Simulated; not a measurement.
# Mg2Ge: what the settings do to the optical spectrum

Settings are changed, step by step, from a base run on Mg2Ge. The cell comes from an older database entry, whose edges can differ from later determinations, mostly by under a per cent.

Program: an electronic-structure code. Level of theory: DFT, PBE, plane-wave PAW, default files, scalar-relativistic, independent-particle optical response without local fields. Results are calculated unless marked as measured.

Report form: the programs' logs are mostly left out.

The database entry behind the starting cell differs from later determinations by our own check (0.1 to 0.3 % short, probably kX units), so it need not match the best structure at ambient conditions.

### Step 1. Set-up

Symmetry: Fm-3m, No. 225, cubic system. The conventional cell has a = 6.378 Å, b = 6.378 Å, c = 6.378 Å, α = 90.00°, β = 90.00°, γ = 90.00°. Ge has 8 Mg at 2.76 Å nearest. Nearest to Mg lie 4 Ge at 2.76 Å. Farther neighbours are not listed.

### Step 2. Spectrum

With the density converged, the vertical transitions are summed over the zone.

File input.yaml:

```yaml
crystal:
  lattice:
    - [0.0, 3.189, 3.189]
    - [3.189, 0.0, 3.189]
    - [3.189, 3.189, 0.0]
  atoms:
    - { symbol: Ge, position: [0.0, 0.0, 0.0] }
    - { symbol: Mg, position: [0.75, 0.75, 0.75] }
    - { symbol: Mg, position: [0.25, 0.25, 0.25] }
kpoints:
  mp_grid: { grid: [8, 8, 8] }
scf:
  occupations: { method: fermi_dirac, width: 0.1 }
hamiltonian:
  xc: pbe
  pseudopotentials: { kind: paw }
output:
  optics:
    e_range: [0, 25]
    de: 0.05
    sigma: 0.2
    drude_damping: 0.1
    nscf_kmesh: { grid: [11, 11, 11] }
    bands: auto
```

Launch:

```
$ dft run input.yaml --threads 2 --pin off --max-ram 5120MiB --backend cpu --events-out ev --progress --plain --runs-dir out
```

Wall time 20 s (2 threads of Intel Xeon 6975P-C (Granite Rapids), shared host); peak memory 0.94 GiB.

Numbers from this step:

```
electronic dielectric constant ε∞, mean over x, y and z (by symmetry where fewer were run)                                                          : 17.61
absorption onset, first axis (α over 10⁴ cm⁻¹, or the direct gap if that lies higher)                                                               : 1.213 eV
main peak of Im epsilon, first axis                                                                                                                 : 2.705 eV
centre of weight of the strongest loss peak in the window                                                                                           : 12.71 eV
photocurrent from vertical transitions in a film 500 nm thick on a perfect mirror (two passes), AM1.5G, no front reflection, all carriers collected : 40.17 mA/cm²
least direct gap on the mesh                                                                                                                        : 1.061 eV
bands summed                                                                                                                                        : 80
spectra valid up to                                                                                                                                 : 47.50 eV
program's estimate of the k-sum error in Im epsilon                                                                                                 : 0.1 %
electrons in the f-sum                                                                                                                              : 15.59
```

The Im ε, any direction has structure finer than the step of the table below, so its rows give means over 1 eV, whole bins alone (the curve runs from 0 to 25 eV). Peaks (eV: height): 2.7: 56.5.

Table of Im ε, any direction by photon energy; means over each step:

| photon energy (eV) | Im ε, any direction |
| --- | --- |
| 1 | 0.478 |
| 2 | 17.4 |
| 3 | 36.2 |
| 4 | 12.0 |
| 5 | 5.02 |
| 6 | 2.29 |
| 7 | 1.13 |
| 8 | 0.619 |
| 9 | 0.342 |
| 10 | 0.231 |
| 11 | 0.183 |
| 12 | 0.149 |
| 13 | 0.130 |
| 14 | 0.168 |
| 15 | 0.123 |
| 16 | 0.0916 |
| 17 | 0.0732 |
| 18 | 0.0666 |
| 19 | 0.0623 |
| 20 | 0.0486 |
| 21 | 0.0295 |
| 22 | 0.0234 |
| 23 | 0.0162 |
| 24 | 0.0154 |

### Step 3. Volume, -4 %

Deforming the cell changes overlaps and with them gaps and oscillator strengths.

input.yaml: that of step 2 with these lines changed.

```diff
@@ -2,5 +2,5 @@
   lattice:
-    - [0.0, 3.189, 3.189]
-    - [3.189, 0.0, 3.189]
-    - [3.189, 3.189, 0.0]
+    - [0.0, 3.145900122, 3.145900122]
+    - [3.145900122, 0.0, 3.145900122]
+    - [3.145900122, 3.145900122, 0.0]
   atoms:
```

The job ended after 19 s (2 threads; peak memory 0.91 GiB).

This step gave:

```
electronic dielectric constant ε∞, mean over x, y and z (by symmetry where fewer were run)                                                          : 16.65
absorption onset, first axis (α over 10⁴ cm⁻¹, or the direct gap if that lies higher)                                                               : 1.431 eV
main peak of Im epsilon, first axis                                                                                                                 : 2.823 eV
centre of weight of the strongest loss peak in the window                                                                                           : 12.98 eV
photocurrent from vertical transitions in a film 500 nm thick on a perfect mirror (two passes), AM1.5G, no front reflection, all carriers collected : 31.97 mA/cm²
least direct gap on the mesh                                                                                                                        : 1.294 eV
bands summed                                                                                                                                        : 79
spectra valid up to                                                                                                                                 : 48.10 eV
program's estimate of the k-sum error in Im epsilon                                                                                                 : 0.09 %
electrons in the f-sum                                                                                                                              : 15.71
```

The atoms keep their fractional positions in the strained cell; they aren't relaxed.

The Im ε has structure finer than the step of the table below, so its rows give means over 1 eV, whole bins alone (the curve runs from 0 to 25 eV). Peaks (eV: height): base run 2.7: 56.5; volume, -4 % 2.8: 55.1.

The runs together. Table of Im ε by photon energy; means over each step:

| photon energy (eV) | base run | volume, -4 % |
| --- | --- | --- |
| 1 | 0.478 | 0.148 |
| 2 | 17.4 | 12.5 |
| 3 | 36.2 | 38.4 |
| 4 | 12.0 | 13.6 |
| 5 | 5.02 | 5.55 |
| 6 | 2.29 | 2.53 |
| 7 | 1.13 | 1.26 |
| 8 | 0.619 | 0.709 |
| 9 | 0.342 | 0.387 |
| 10 | 0.231 | 0.253 |
| 11 | 0.183 | 0.194 |
| 12 | 0.149 | 0.159 |
| 13 | 0.130 | 0.132 |
| 14 | 0.168 | 0.151 |
| 15 | 0.123 | 0.140 |
| 16 | 0.0916 | 0.101 |
| 17 | 0.0732 | 0.0785 |
| 18 | 0.0666 | 0.0670 |
| 19 | 0.0623 | 0.0656 |
| 20 | 0.0486 | 0.0584 |
| 21 | 0.0295 | 0.0378 |
| 22 | 0.0234 | 0.0264 |
| 23 | 0.0162 | 0.0211 |
| 24 | 0.0154 | 0.0165 |

ε∞ goes from 17.6 to 16.6, the least direct gap goes from 1.06 to 1.29 eV, the onset goes from 1.21 to 1.43 eV and the main peak goes from 2.70 to 2.82 eV, at about the same cost.

### Step 4. Spin-orbit coupling

Does spin-orbit coupling matter here? It needs spinor wave functions, so it costs several times more.

This step: DFT, PBE, plane-wave PAW, default files, with spin-orbit coupling, independent-particle optical response without local fields.

File input.yaml:

```yaml
crystal:
  lattice:
    - [0.0, 3.189, 3.189]
    - [3.189, 0.0, 3.189]
    - [3.189, 3.189, 0.0]
  atoms:
    - { symbol: Ge, position: [0.0, 0.0, 0.0] }
    - { symbol: Mg, position: [0.75, 0.75, 0.75] }
    - { symbol: Mg, position: [0.25, 0.25, 0.25] }
kpoints:
  mp_grid: { grid: [8, 8, 8] }
scf:
  occupations: { method: fermi_dirac, width: 0.1 }
hamiltonian:
  xc: pbe
  pseudopotentials: { kind: paw_fr }
magnetization:
  noncollinear: true
  spin_orbit: true
output:
  optics:
    e_range: [0, 15]
    de: 0.05
    sigma: 0.2
    drude_damping: 0.1
    nscf_kmesh: { grid: [11, 11, 11] }
    bands: { spectra_wanted_up_to: 15 }
```

The job ended after 1.9 min (2 threads; peak memory 1.8 GiB).

Numbers from this step:

* electronic dielectric constant ε∞, mean over x, y and z (by symmetry where fewer were run): 17.62
* absorption onset, first axis (α over 10⁴ cm⁻¹, or the direct gap if that lies higher): 1.209 eV
* main peak of Im epsilon, first axis: 2.702 eV
* photocurrent from vertical transitions in a film 500 nm thick on a perfect mirror (two passes), AM1.5G, no front reflection, all carriers collected: 41.29 mA/cm²
* least direct gap on the mesh: 0.9985 eV
* bands summed: 90
* spectra valid up to: 24.80 eV
* program's estimate of the k-sum error in Im epsilon: 0.1 %
* electrons in the f-sum: 11.21

The gap is nearly closed at this step, so fixed occupations are doubtful.

The runs together. Im ε against photon energy; read off at these points:

| photon energy (eV) | base run | spin-orbit coupling |
| --- | --- | --- |
| 0.50 | 0 | 5.8e-5 |
| 1.00 | 0.207 | 0.257 |
| 1.50 | 1.93 | 2.04 |
| 2.00 | 17.0 | 16.8 |
| 2.50 | 43.9 | 44.0 |
| 2.70 | 56.5 | 56.5 |
| 3.00 | 33.8 | 33.7 |
| 3.50 | 20.4 | 20.3 |
| 4.00 | 11.1 | 11.2 |
| 4.50 | 6.83 | 6.85 |
| 5.00 | 5.09 | 5.09 |
| 5.50 | 3.08 | 3.09 |
| 6.00 | 2.29 | 2.28 |
| 6.50 | 1.57 | 1.58 |
| 7.00 | 1.09 | 1.10 |
| 7.50 | 0.848 | 0.849 |
| 8.00 | 0.608 | 0.609 |
| 8.50 | 0.430 | 0.431 |
| 9.00 | 0.342 | 0.342 |
| 9.50 | 0.266 | 0.267 |
| 10.00 | 0.228 | 0.229 |
| 10.50 | 0.205 | 0.205 |
| 11.00 | 0.180 | 0.181 |
| 11.50 | 0.169 | 0.169 |
| 12.00 | 0.150 | 0.150 |
| 12.50 | 0.132 | 0.132 |
| 13.00 | 0.129 | 0.129 |
| 13.50 | 0.133 | 0.133 |
| 14.00 | 0.193 | 0.193 |
| 14.50 | 0.146 | 0.147 |
| 15.00 | 0.124 | 0.124 |
| 15.50 | 0.105 | - |
| 16.00 | 0.0910 | - |
| 16.50 | 0.0809 | - |
| 17.00 | 0.0715 | - |
| 17.50 | 0.0677 | - |
| 18.00 | 0.0645 | - |
| 18.50 | 0.0704 | - |
| 19.00 | 0.0581 | - |
| 19.50 | 0.0624 | - |
| 20.00 | 0.0470 | - |
| 20.50 | 0.0379 | - |
| 21.00 | 0.0279 | - |
| 21.50 | 0.0264 | - |
| 22.00 | 0.0233 | - |
| 22.50 | 0.0207 | - |
| 23.00 | 0.0154 | - |
| 23.50 | 0.0154 | - |
| 24.00 | 0.0155 | - |
| 24.50 | 0.0154 | - |
| 25.00 | 0.0243 | - |

ε∞ stays at 17.6, the least direct gap goes from 1.06 to 0.999 eV, the onset stays at 1.21 eV and the main peak stays at 2.70 eV, at 5.8 times the base run's time.

### Step 5. Settings drawn wide

A run with unusual but legal settings.

This step: DFT, PBE, plane-wave PAW, default files, scalar-relativistic, independent-particle optical response without local fields.

input.yaml, the sections that differ from step 4:

```yaml
scf:
  occupations: { method: fermi_dirac, width: 0.1 }
  initial_density: { chi_scale: 0.1 }
hamiltonian:
  xc: pbe
  pseudopotentials: { kind: paw }
output:
  optics:
    e_range: [0, 25]
    de: 0.05
    sigma: 0.2
    drude_damping: 0.1
    nscf_kmesh: { grid: [11, 11, 11] }
    bands: auto
# crystal, kpoints: as in step 4
# magnetization: removed
```

The job ended after 19 s (2 threads; peak memory 0.92 GiB).

Read-outs, printed or worked out from the files:

```
electronic dielectric constant ε∞, mean over x, y and z (by symmetry where fewer were run)                                                          : 17.61
absorption onset, first axis (α over 10⁴ cm⁻¹, or the direct gap if that lies higher)                                                               : 1.213 eV
main peak of Im epsilon, first axis                                                                                                                 : 2.705 eV
centre of weight of the strongest loss peak in the window                                                                                           : 12.71 eV
photocurrent from vertical transitions in a film 500 nm thick on a perfect mirror (two passes), AM1.5G, no front reflection, all carriers collected : 40.17 mA/cm²
least direct gap on the mesh                                                                                                                        : 1.061 eV
bands summed                                                                                                                                        : 80
spectra valid up to                                                                                                                                 : 47.50 eV
electrons in the f-sum                                                                                                                              : 15.59
```

The Im ε has structure finer than the step of the table below, so its rows give means over 1 eV, whole bins alone (the curve runs from 0 to 25 eV). Peaks (eV: height): base run 2.7: 56.5; settings drawn wide 2.7: 56.5.

The runs together. Table of Im ε by photon energy; means over each step:

| photon energy (eV) | base run | settings drawn wide |
| --- | --- | --- |
| 1 | 0.478 | 0.478 |
| 2 | 17.4 | 17.4 |
| 3 | 36.2 | 36.2 |
| 4 | 12.0 | 12.0 |
| 5 | 5.02 | 5.02 |
| 6 | 2.29 | 2.29 |
| 7 | 1.13 | 1.13 |
| 8 | 0.619 | 0.619 |
| 9 | 0.342 | 0.342 |
| 10 | 0.231 | 0.231 |
| 11 | 0.183 | 0.183 |
| 12 | 0.149 | 0.149 |
| 13 | 0.130 | 0.130 |
| 14 | 0.168 | 0.168 |
| 15 | 0.123 | 0.123 |
| 16 | 0.0916 | 0.0916 |
| 17 | 0.0732 | 0.0732 |
| 18 | 0.0666 | 0.0666 |
| 19 | 0.0623 | 0.0623 |
| 20 | 0.0486 | 0.0486 |
| 21 | 0.0295 | 0.0295 |
| 22 | 0.0234 | 0.0234 |
| 23 | 0.0162 | 0.0162 |
| 24 | 0.0154 | 0.0154 |

ε∞ stays at 17.6, the least direct gap stays at 1.06 eV, the onset stays at 1.21 eV and the main peak stays at 2.70 eV, at about the same cost.

### Step 6. Settings drawn wide

A setting or two is moved away from the usual value to see whether the spectrum cares.

input.yaml: that of step 5 with these lines changed.

```diff
@@ -13,3 +13,3 @@
   occupations: { method: fermi_dirac, width: 0.1 }
-  initial_density: { chi_scale: 0.1 }
+  lower_state_search: standard
 hamiltonian:
```

The job ended after 19 s (2 threads; peak memory 0.94 GiB; 37 s of CPU time).

The runs together. The Im ε by photon energy; read off at these points:

| photon energy (eV) | base run | settings drawn wide |
| --- | --- | --- |
| 0.50 | 0 | 0 |
| 1.00 | 0.207 | 0.207 |
| 1.50 | 1.93 | 1.93 |
| 2.00 | 17.0 | 17.0 |
| 2.50 | 43.9 | 43.9 |
| 2.70 | 56.5 | 56.5 |
| 3.00 | 33.8 | 33.8 |
| 3.50 | 20.4 | 20.4 |
| 4.00 | 11.1 | 11.1 |
| 4.50 | 6.83 | 6.83 |
| 5.00 | 5.09 | 5.09 |
| 5.50 | 3.08 | 3.08 |
| 6.00 | 2.29 | 2.29 |
| 6.50 | 1.57 | 1.57 |
| 7.00 | 1.09 | 1.09 |
| 7.50 | 0.848 | 0.848 |
| 8.00 | 0.608 | 0.608 |
| 8.50 | 0.430 | 0.430 |
| 9.00 | 0.342 | 0.342 |
| 9.50 | 0.266 | 0.266 |
| 10.00 | 0.228 | 0.228 |
| 10.50 | 0.205 | 0.205 |
| 11.00 | 0.180 | 0.180 |
| 11.50 | 0.169 | 0.169 |
| 12.00 | 0.150 | 0.150 |
| 12.50 | 0.132 | 0.132 |
| 13.00 | 0.129 | 0.129 |
| 13.50 | 0.133 | 0.133 |
| 14.00 | 0.193 | 0.193 |
| 14.50 | 0.146 | 0.146 |
| 15.00 | 0.124 | 0.124 |
| 15.50 | 0.105 | 0.105 |
| 16.00 | 0.0910 | 0.0910 |
| 16.50 | 0.0809 | 0.0809 |
| 17.00 | 0.0715 | 0.0715 |
| 17.50 | 0.0677 | 0.0677 |
| 18.00 | 0.0645 | 0.0645 |
| 18.50 | 0.0704 | 0.0704 |
| 19.00 | 0.0581 | 0.0581 |
| 19.50 | 0.0624 | 0.0624 |
| 20.00 | 0.0470 | 0.0470 |
| 20.50 | 0.0379 | 0.0379 |
| 21.00 | 0.0279 | 0.0279 |
| 21.50 | 0.0264 | 0.0264 |
| 22.00 | 0.0233 | 0.0233 |
| 22.50 | 0.0207 | 0.0207 |
| 23.00 | 0.0154 | 0.0154 |
| 23.50 | 0.0154 | 0.0154 |
| 24.00 | 0.0155 | 0.0155 |
| 24.50 | 0.0154 | 0.0154 |
| 25.00 | 0.0243 | 0.0243 |

ε∞ stays at 17.6, the least direct gap stays at 1.06 eV, the onset stays at 1.21 eV and the main peak stays at 2.70 eV, at about the same cost.

### Step 7. Runs side by side

Times are for 2 threads of Intel Xeon 6975P-C (Granite Rapids), shared host. The series side by side:

| no. | run | least direct gap on the mesh (eV) | absorption onset, first axis (α over 10⁴ cm⁻¹, or the direct gap if that lies higher) (eV) | electronic dielectric constant ε∞, mean over x, y and z (by symmetry where fewer were run) | main peak of Im epsilon, first axis (eV) | time | memory (GiB) |
| --- | --- | --- | --- | --- | --- | --- | --- |
| 1 | spectrum | 1.061 | 1.213 | 17.61 | 2.705 | 20 s | 0.94 |
| 2 | volume, -4 % | 1.294 | 1.431 | 16.65 | 2.823 | 19 s | 0.91 |
| 3 | spin-orbit coupling | 0.9985 | 1.209 | 17.62 | 2.702 | 1.9 min | 1.8 |
| 4 | settings drawn wide | 1.061 | 1.213 | 17.61 | 2.705 | 19 s | 0.92 |
| 5 | settings drawn wide | 1.061 | 1.213 | 17.61 | 2.705 | 19 s | 0.94 |

### Step 8. Results

```json
{
 "electronic dielectric constant ε∞, mean over x, y and z (by symmetry where fewer were run) (independent particles)": "17.6",
 "absorption onset, first axis (α over 10⁴ cm⁻¹, or the direct gap if that lies higher)": "1.21 eV",
 "main peak of Im epsilon, first axis": "2.70 eV",
 "centre of weight of the strongest loss peak in the window, first axis": "12.7 eV",
 "photocurrent from vertical transitions in a film 500 nm thick on a perfect mirror (two passes), AM1.5G, no front reflection, all carriers collected": "40.2 mA/cm²"
}
```

In words: ε∞ moves most in “volume, -4 %” (-5 %). It changes by under 1 % in “spin-orbit coupling”, “settings drawn wide” and “settings drawn wide”. The absorption coefficient passes 10⁴ cm⁻¹ at 1.21 eV, in the infrared, so it absorbs across the visible. Across the runs of step 7 the least direct gap on the mesh runs from 0.999 eV (spin-orbit coupling) to 1.29 eV (volume, -4 %), while the wall time spans a factor of 6.1. Excitons and phonon-assisted transitions are missing, and so are local fields; PBE gaps are as a rule too small, which pulls the onset down and ε∞ up. In the base run ε includes the program's bounded estimate of what the bands above those summed add.

[Logs are printed without paths, hosts, clocks, repeated set-up lines and the standing remarks that a program may print on its own settings, such as how far it seeks lower states.]

[Hosts, paths, dates, database ids (printed as entryN), source tags and the programs' standing remarks are cut or masked in the printed files.]
